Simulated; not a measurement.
Rows from a G0W0 calculation on ZrSiO4 (I4_1/a) (G0W0 on LDA, plane waves, PAW; PAW set soft_1; 4×4×4 mesh, 300 empty bands, screening to 108 eV, PAW set soft_1 files), in eV. Spin-orbit coupling is left out.

```tsv
row	Σx	Σc	Vxc	Z
A	-26.72	4.79	-21.40	0.77
B	-26.49	4.74	-21.20	0.77
C	-11.69	-5.20	-18.42	0.80
D	-11.90	-5.36	-18.82	0.79
E	-11.10	-5.23	-17.84	0.80
F	-11.25	-5.33	-18.11	0.80
```

Question: Which rows are filled states and which are empty ones, and how can one tell?

Filled: A and B. Empty: C, D, E and F. The sign of Σc tells: for a filled state bare exchange, which holds its interaction with itself, lies below Vxc (Σx − Vxc is -5.3 eV or lower here) and screening gives part back as a positive Σc. For an empty state Σx lies above Vxc (+6.7 eV or more) and the Coulomb hole leaves Σc negative.

Measured cost of this study's runs, whether or not they are used above (ZrSiO4, 12 atoms), all on 1 × NVIDIA H100 80GB HBM3 (shared by up to 6 runs) with 3 threads of AMD EPYC 7R13 (Zen 3), shared host:

| run | level | k-mesh | cutoff | empty bands | screening cutoff | frequencies | runs | wall time |
| --- | --- | --- | --- | --- | --- | --- | --- | --- |
| SCF and bands | LDA | 8×8×8 | 420 eV | – | – | – | 1 | 10 s |
| G0W0 | LDA | 4×4×4 | 350 eV to 930 eV | 106 to 957 | 54 eV to 234 eV | contour deformation; plasmon pole | 7 | 31 s to 3.7 min each |
| SCF and bands | HSE06 | 4×4×4 | 420 eV | – | – | – | 1 | 44 s |
| SCF and bands | LDA, spin-orbit | 8×8×8 | 420 eV | – | – | – | 1 | 14 s |
| G0W0 | HSE06 | 4×4×4 | 420 eV | 645 | 180 eV | contour deformation | 1 | 3.6 min |
| SCF and optical response | LDA | 8×8×8 | 420 eV | – | – | – | 1 | 84 s |
| dielectric response | LDA | 6×6×6 | 420 eV | – | – | – | 1 | 67 s |
| SCF and bands | PBE0 | 4×4×4 | 420 eV | – | – | – | 1 | 49 s |
| G0W0 | PBE0 | 4×4×4 | 420 eV | 645 | 180 eV | contour deformation | 1 | 4 min |

[Paths, hosts, dates, memory and timing lines, banners, echoed tables and standing remarks are left out of the program output.]

[Logs are printed without paths, hosts, clocks, repeated set-up lines and the standing remarks that a program may print on its own settings, such as how far it seeks lower states.]

[Runs of the session that timed out or met a known fault of the program may be left out.]

[Cells called generated may have been cut or substituted from an entry of the Crystallography Open Database or the Materials Project.]

[Hosts, paths, dates, database ids (printed as entryN), source tags and the programs' standing remarks are cut or masked in the printed files.]
